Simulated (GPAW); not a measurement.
## CaZn2As2 (P-3m1): G0W0 on several meshes in GPAW

Wanted: mesh dependence and cost of G0W0 for CaZn2As2 (P-3m1).

Method: LDA and many-body steps on it, plane waves, in GPAW 26.7.0.

### 1. Starting point

It takes space group P-3m1 (No. 164, trigonal). The conventional cell has a = 4.162 Å, b = 4.162 Å, c = 7.010 Å, α = 90.00°, β = 90.00°, γ = 120.00°. Nearest to Ca lie 6 As at 3.01 Å. Zn has 4 As at 2.53 to 2.61 Å nearest. Nearest to As lie 4 Zn at 2.53 to 2.61 Å and 3 Ca at 3.01 Å. Farther neighbours are not listed.

Coordinates:

```xyz
5
Lattice="4.1620 0.0000 0.0000 -2.0810 3.6044 0.0000 0.0000 0.0000 7.0100" Properties=species:S:1:pos:R:3 pbc="T T T"
Ca    0.0000    0.0000    0.0000
Zn    0.0000    2.4029    4.4184
Zn    2.0810    1.2015    2.5916
As    0.0000    2.4029    1.8107
As    2.0810    1.2015    5.1993
```

The cell and positions come from the Crystallography Open Database and are kept as given unless a step says otherwise.

### 2. Empty states on the mesh, 3×3×2 mesh, 363 bands

This step: GPAW 26.7.0; DFT, LDA, plane waves, PAW.

The sums over transitions need many empty states on a uniform mesh; this step solves for them.

run.py reads:

```python
import json
import numpy as np
from gpaw.mpi import world
from gpaw import GPAW

calc = GPAW('gs.gpw').fixed_density(kpts={'size': (3, 3, 2), 'gamma': True},
    parallel={'domain': 1, 'band': 1},
    txt='nscf.txt')
calc.diagonalize_full_hamiltonian(nbands=363)
calc.write('full.gpw', mode='all')
res = {}
kpts = calc.get_ibz_k_points()
res['kpts'] = kpts
res['eigenvalues'] = [calc.get_eigenvalues(kpt=k) for k in range(len(kpts))]
res['n_electrons'] = calc.get_number_of_electrons()

if world.rank == 0:
    with open('result.json', 'w') as f:
        json.dump(res, f, default=lambda x: x.tolist())
```

The run is started by

```sh
mpirun -n 4 gpaw python run.py
```

Numbers of over 12 decimals in the logs are rounded to 6 here.

The log of the run:

```text
Diagonalizing LCAO Hamiltonian
Converting LCAO to pw mode
convergence criteria:
- Maximum integral of absolute [eigenst]ate change: 4e-08 eV^2 / valence electron
maximum number of iterations: 100

SCF iterations
|iter     |     time |      energy | eigst |  dens |
|iter:   1|  |             | +1.36 |       |
|iter:   2|  |             | +0.72 |       |
|iter:   3|  |             | +0.57 |       |
[...]
|iter:  48|  |             | -3.00 |       |
|iter:  49|  |             | -3.03 |       |
[... further lines of this kind ...]
|iter:  96|  |             | -7.47c|       |
SCF steps: 96
  __  _  _
 | _ |_)|_||  |
 |__||  | ||/\| - 26.7.0

Input parameters:
  mode=PW(ecut=600.0),
  convergence={'density': 1e-06, 'bands': -3},
  gpts=array([24, 24, 40]),
  kpts=MonkhorstPack(size=(3, 3, 2), gamma=True),
  maxiter=100,
  nbands=30,
  occupations=Occupations(name='fermi-dirac', width=0.001, fixmagmom=False),
  parallel={'domain': 1, 'band': 1},
  xc=XC(name='LDA')
Matrix size: 3503x3503
# Writing to full.gpw (mode='all')
  [... matrices ...]

timing:  # [seconds]
  Total: 63.718  # ━━━━━━━━━━━━━━━━━━━━━━━━━━━━━━━━━━━━━━━━━━━━━━━━━━━━━━━━━━
```

Wall time 83 s (4 MPI ranks of Arm Neoverse V2, shared host); peak memory 3.9 GiB.

Numbers from this step:

| Quantity | Value |
| --- | --- |
| gap | 0.2905 eV |
| k of the valence top | 0, 0, 0 |
| k of the conduction bottom | 0, 0, 0 |
| least direct gap | 0.2905 eV |
| k points computed | 6 |
| lowest point of the top converged band, above the valence top | 115.7143 eV |

On this mesh the gap is 0.290 eV.

### 3. 3×3×2

Now the one-shot GW correction: screening in the RPA, then the self-energy of the levels asked for.

This step: G0W0 on LDA, plane waves, PAW.

run.py reads:

```python
import json
import numpy as np
from gpaw.mpi import world
from gpaw.response.g0w0 import G0W0

gw = G0W0('full.gpw',
    filename='gw',
    kpts=[0],
    bands=(20, 24),
    ecut=78,
    nbands=164,
    integrate_gamma='WS',
    ppa=True)
gw.calculate()
res = {mode: {k: v for k, v in r.items() if k != 'sigma_eskwn'}
       for mode, r in gw.all_results.items()}

if world.rank == 0:
    with open('result.json', 'w') as f:
        json.dump(res, f, default=lambda x: x.tolist())
```

The run is started by

```sh
mpirun -n 4 gpaw python run.py
```

The log of the run:

```text
Using integrator: PointIntegrator
FrequencyGridDescriptor(from 0.000+0.000j to 0.000+27.211j eV, 2 points)
Nonperiodic BCs:  [False False False]
Using integrator: PointIntegrator
FrequencyGridDescriptor(from 0.000+0.000j to 0.000+27.211j eV, 2 points)
Nonperiodic BCs:  [False False False]
  ___  _ _ _
 |   || | | |
 | | || | | |
 |__ ||_____|
 |___|

BZ k-points: Symmetries present (total): 12

  [... matrices ...]
18 k-points: 3 x 3 x 2 Monkhorst-Pack grid + [0.000000,0.000000,1/4]
6 k-points in the irreducible part of the Brillouin zone
       k-points in crystal coordinates                weights
   0:     0.00000000    0.00000000    0.00000000          1/18
   1:     0.00000000    0.00000000    0.50000000          1/18
   2:     0.33333333    0.00000000    0.00000000          6/18
   3:     0.33333333    0.00000000    0.50000000          6/18
   4:     0.33333333    0.33333333    0.00000000          2/18
   5:     0.33333333    0.33333333    0.50000000          2/18

Distributing spins, k-points and bands (1 x 1 x 4) over 4 processes
Number of blocks: 1

Quasi particle states:
k-points (IBZ indices): [0]
Band range: (20, 24)
  [... matrices ...]
Computational parameters:
Plane wave cut-off: 78 eV
Number of bands: 164
Coulomb cutoff: None
Broadening: 0.1 eV

fxc modes: GW
Kernel: RPA
Using Godby-Needs plasmon-pole approximation:
  Fitting energy: i*E0, E0 = 1.000 Hartree
Summing all q:

Calculating screened Coulomb potential
No Coulomb truncation
FrequencyGridDescriptor(from 0.000+0.000j to 0.000+27.211j eV, 2 points)
Removing empty qpoint cache files...

Calculating chi0 body with:
    Ground state adapter containing:
    Number of spins: 1
    Number of kpoints: 18
    Number of irreducible kpoints: 6
    Number of completely occupied states: 22
    Number of partially occupied states: 22
    Occupied states memory: 7.734375 M / cpu

    Linear response parametrization:
    q_c: [0.0, 0.0, 0.0]
    Number of frequency points: 2
    Planewave cutoff: 78.0
    Number of bands: 164
    Number of planewaves: 149
    Broadening (eta): 1e-06
    comm.size: 4
    kncomm.size: 4
    blockcomm.size: 1

    Memory estimate of potentially large arrays:
        chi0_wGG: 0.677521 M / cpu
Integrating chi0 body.

Symmetries of q_c:
    Direct symmetries (Uq -> q): 12
    Indirect symmetries (TUq -> q): 0
In total 12 allowed symmetries.

  [... matrices ...]
6 groups of equivalent kpoints. 66.666667% reduction.

Integral kind: response function
Integrating chi0 head and wings.

Symmetries of q_c:
    Direct symmetries (Uq -> q): 12
    Indirect symmetries (TUq -> q): 0
In total 12 allowed symmetries.

  [... matrices ...]
6 groups of equivalent kpoints. 66.666667% reduction.

Integral kind: response function wings

Calculating chi0 body with:
    Ground state adapter containing:
    Number of spins: 1
    Number of kpoints: 18
    Number of irreducible kpoints: 6
    Number of completely occupied states: 22
    Number of partially occupied states: 22
    Occupied states memory: 7.734375 M / cpu

[... the further q-points ...]

Results:
f:      Occupation numbers
eps:     KS-eigenvalues [eV]
vxc:     KS vxc [eV]
exx:     Exact exchange [eV]
sigma:   Self-energies [eV]
dsigma:  Self-energy derivatives
Z:       Renormalization factors
qp:      QP-energies [eV]

k-point 0 (0): (0.000, 0.000, 0.000)                GW
band       f     eps     vxc     exx   sigma  dsigma       Z      qp
                                                                   GW
  20   1.000   5.577 -16.740 -18.432   1.609  -0.273   0.786   5.512
  21   1.000   5.577 -16.740 -18.432   1.609  -0.273   0.786   5.512
  22   0.000   5.867 -15.011 -10.349  -3.626  -0.265   0.790   6.685
  23   0.000   6.339 -14.142  -9.283  -3.806  -0.258   0.795   7.176
```

Wall time 24 s (4 MPI ranks); peak memory 1.6 GiB; 95 s of CPU time.

This step gave:

```yaml
g0w0_gap_on_the_points_computed: 1.174 eV
least_direct_g0w0_gap_on_the_computed_points: 1.174 eV
z_at_the_valence_top: 0.7856
z_at_the_conduction_bottom: 0.7902
starting_gap_on_the_mesh: 0.2905 eV
k_of_the_valence_top: 0, 0, 0
k_of_the_conduction_bottom: 0, 0, 0
```

The gap on the mesh goes from 0.29 eV to 1.17 eV, a correction of +0.88 eV.

### 4. Empty states on the mesh, 3×3×1 mesh, 174 bands

This step: DFT, LDA, plane waves, PAW.

run.py reads:

```python
import json
import numpy as np
from gpaw.mpi import world
from gpaw import GPAW

calc = GPAW('gs.gpw').fixed_density(kpts={'size': (3, 3, 1), 'gamma': True},
    nbands=203,
    convergence={'bands': 174},
    txt='nscf.txt')
calc.write('full.gpw', mode='all')
res = {}
kpts = calc.get_ibz_k_points()
res['kpts'] = kpts
res['eigenvalues'] = [calc.get_eigenvalues(kpt=k) for k in range(len(kpts))]
res['n_electrons'] = calc.get_number_of_electrons()

if world.rank == 0:
    with open('result.json', 'w') as f:
        json.dump(res, f, default=lambda x: x.tolist())
```

The run is started by

```sh
mpirun -n 4 gpaw python run.py
```

The log of the run:

```text
Diagonalizing LCAO Hamiltonian
Converting LCAO to pw mode
convergence criteria:
- Maximum integral of absolute [eigenst]ate change: 4e-08 eV^2 / valence electron
maximum number of iterations: 100

SCF iterations
|iter     |     time |      energy | eigst |  dens |
|iter:   1|  |             | +4.49 |       |
|iter:   2|  |             | +3.23 |       |
|iter:   3|  |             | +2.18 |       |
[...]
|iter:  16|  |             | -6.74 |       |
|iter:  17|  |             | -7.34 |       |
|iter:  18|  |             | -7.57c|       |
SCF steps: 18
  __  _  _
 | _ |_)|_||  |
 |__||  | ||/\| - 26.7.0

Input parameters:
  mode=PW(ecut=600.0),
  convergence={'bands': 174},
  gpts=array([24, 24, 40]),
  kpts=MonkhorstPack(size=(3, 3, 1), gamma=True),
  maxiter=100,
  nbands=203,
  occupations=Occupations(name='fermi-dirac', width=0.001, fixmagmom=False),
  parallel={},
  xc=XC(name='LDA')
# Writing to full.gpw (mode='all')
  [... matrices ...]

timing:  # [seconds]
  Total: 0.041  # ━━━━━━━━━━━━━━━━━━━━━━━━━━━━━━━━━━━━━━━━━━━━━━━━━━━━━━━━━━━
```

The job ended after 22 s (4 MPI ranks; peak memory 0.76 GiB; 88 s of CPU time).

This step gave:

| Property | Result |
| --- | --- |
| gap | 0.2905 eV |
| k of the valence top | 0, 0, 0 |
| k of the conduction bottom | 0, 0, 0 |
| least direct gap | 0.2905 eV |
| k points computed | 3 |
| lowest point of the top converged band, above the valence top | 64.8776 eV |

On this mesh the gap is 0.290 eV.

### 5. 3×3×1

This step: G0W0 on LDA, plane waves, PAW.

run.py reads:

```python
import json
import numpy as np
from gpaw.mpi import world
from gpaw.response.g0w0 import G0W0

gw = G0W0('full.gpw',
    filename='gw',
    kpts=[0],
    bands=(20, 24),
    ecut=78,
    nbands=164,
    integrate_gamma='WS',
    ppa=True)
gw.calculate()
res = {mode: {k: v for k, v in r.items() if k != 'sigma_eskwn'}
       for mode, r in gw.all_results.items()}

if world.rank == 0:
    with open('result.json', 'w') as f:
        json.dump(res, f, default=lambda x: x.tolist())
```

The run is started by

```sh
mpirun -n 4 gpaw python run.py
```

The log of the run:

```text
Using integrator: PointIntegrator
FrequencyGridDescriptor(from 0.000+0.000j to 0.000+27.211j eV, 2 points)
Nonperiodic BCs:  [False False False]
Using integrator: PointIntegrator
FrequencyGridDescriptor(from 0.000+0.000j to 0.000+27.211j eV, 2 points)
Nonperiodic BCs:  [False False False]
  ___  _ _ _
 |   || | | |
 | | || | | |
 |__ ||_____|
 |___|

BZ k-points: Symmetries present (total): 12

  [... matrices ...]
9 k-points: 3 x 3 x 1 Monkhorst-Pack grid
3 k-points in the irreducible part of the Brillouin zone
       k-points in crystal coordinates                weights
   0:     0.00000000    0.00000000    0.00000000          1/9
   1:     0.33333333    0.00000000    0.00000000          6/9
   2:     0.33333333    0.33333333    0.00000000          2/9

Distributing spins, k-points and bands (1 x 1 x 4) over 4 processes
Number of blocks: 1

Quasi particle states:
k-points (IBZ indices): [0]
Band range: (20, 24)
  [... matrices ...]
Computational parameters:
Plane wave cut-off: 78 eV
Number of bands: 164
Coulomb cutoff: None
Broadening: 0.1 eV

fxc modes: GW
Kernel: RPA
Using Godby-Needs plasmon-pole approximation:
  Fitting energy: i*E0, E0 = 1.000 Hartree
Summing all q:

Calculating screened Coulomb potential
No Coulomb truncation
FrequencyGridDescriptor(from 0.000+0.000j to 0.000+27.211j eV, 2 points)
Removing empty qpoint cache files...

Calculating chi0 body with:
    Ground state adapter containing:
    Number of spins: 1
    Number of kpoints: 9
    Number of irreducible kpoints: 3
    Number of completely occupied states: 22
    Number of partially occupied states: 22
    Occupied states memory: 7.734375 M / cpu

    Linear response parametrization:
    q_c: [0.0, 0.0, 0.0]
    Number of frequency points: 2
    Planewave cutoff: 78.0
    Number of bands: 164
    Number of planewaves: 149
    Broadening (eta): 1e-06
    comm.size: 4
    kncomm.size: 4
    blockcomm.size: 1

    Memory estimate of potentially large arrays:
        chi0_wGG: 0.677521 M / cpu
Integrating chi0 body.

Symmetries of q_c:
    Direct symmetries (Uq -> q): 12
    Indirect symmetries (TUq -> q): 0
In total 12 allowed symmetries.

  [... matrices ...]
3 groups of equivalent kpoints. 66.666667% reduction.

Integral kind: response function
Integrating chi0 head and wings.

Symmetries of q_c:
    Direct symmetries (Uq -> q): 12
    Indirect symmetries (TUq -> q): 0
In total 12 allowed symmetries.

  [... matrices ...]
3 groups of equivalent kpoints. 66.666667% reduction.

Integral kind: response function wings

Calculating chi0 body with:
    Ground state adapter containing:
    Number of spins: 1
    Number of kpoints: 9
    Number of irreducible kpoints: 3
    Number of completely occupied states: 22
    Number of partially occupied states: 22
    Occupied states memory: 7.734375 M / cpu

[... the further q-points ...]

Results:
f:      Occupation numbers
eps:     KS-eigenvalues [eV]
vxc:     KS vxc [eV]
exx:     Exact exchange [eV]
sigma:   Self-energies [eV]
dsigma:  Self-energy derivatives
Z:       Renormalization factors
qp:      QP-energies [eV]

k-point 0 (0): (0.000, 0.000, 0.000)                GW
band       f     eps     vxc     exx   sigma  dsigma       Z      qp
                                                                   GW
  20   1.000   5.577 -16.740 -18.507   1.738  -0.279   0.782   5.554
  21   1.000   5.577 -16.740 -18.507   1.738  -0.279   0.782   5.554
  22   0.000   5.867 -15.011 -10.402  -3.637  -0.271   0.787   6.632
  23   0.000   6.339 -14.142  -9.145  -3.990  -0.264   0.791   7.135
```

The job ended after 10 s (4 MPI ranks; peak memory 1.5 GiB; 42 s of CPU time).

This step gave:

```
G0W0 gap on the points computed              : 1.078 eV
least direct G0W0 gap on the computed points : 1.078 eV
Z at the valence top                         : 0.7816
Z at the conduction bottom                   : 0.7866
starting gap on the mesh                     : 0.2905 eV
k of the valence top                         : 0, 0, 0
k of the conduction bottom                   : 0, 0, 0
```

Against G0W0 in GPAW (3×3×2 mesh, 164 bands, screening to 78 eV, Godby-Needs plasmon pole), the gap moves by −0.096 eV.

### 6. The runs together

Times are wall times on 4 MPI ranks of Arm Neoverse V2, shared host, good to a factor of about two.

```csv
run,mesh,bands,screening cutoff (eV),DFT gap (eV),gap on the mesh (eV),direct (eV),time
3×3×2,3×3×2,164,78,0.290,1.174,1.174,24 s
3×3×1,3×3×1,164,78,0.290,1.078,1.078,10 s
```

### 7. Outcome

| Quantity | Value |
| --- | --- |
| 3×3×2 | 1.174 eV |
| 3×3×1 | 1.078 eV |
| known limits | not at the basis limit; no spin-orbit coupling; coarse k mesh |

3×3×1: −0.096 eV against 3×3×2. Bands and cutoff are finite, so the gap is not at the basis limit. The miss can reach some tenths of an eV and take either sign; the mesh is an error of its own. These stock PAW sets were not made for GW; the filled d or f shell of As lies in the frozen core, which bears on start and correction. In the G0W0 runs levels were corrected at 1 k point alone, so a gap called «on the mesh» is the least over those, and an edge elsewhere would be missed. The 3×3×2 mesh is coarse for this cell, which bears on the long-range parts of exchange and screening. Mesh or cutoff lie under what a gap needs, so these runs test behaviour and cost; their gaps are not to be quoted. The many-body steps are scalar-relativistic: spin-orbit coupling is not in them.

[Paths, hosts, dates, memory and timing lines, banners, echoed tables and standing remarks are left out of the program output.]

[Logs are printed without paths, hosts, clocks, repeated set-up lines and the standing remarks that a program may print on its own settings, such as how far it seeks lower states.]

[Runs of the session that timed out or met a known fault of the program may be left out.]

[Hosts, paths, dates, database ids (printed as entryN), source tags and the programs' standing remarks are cut or masked in the printed files.]
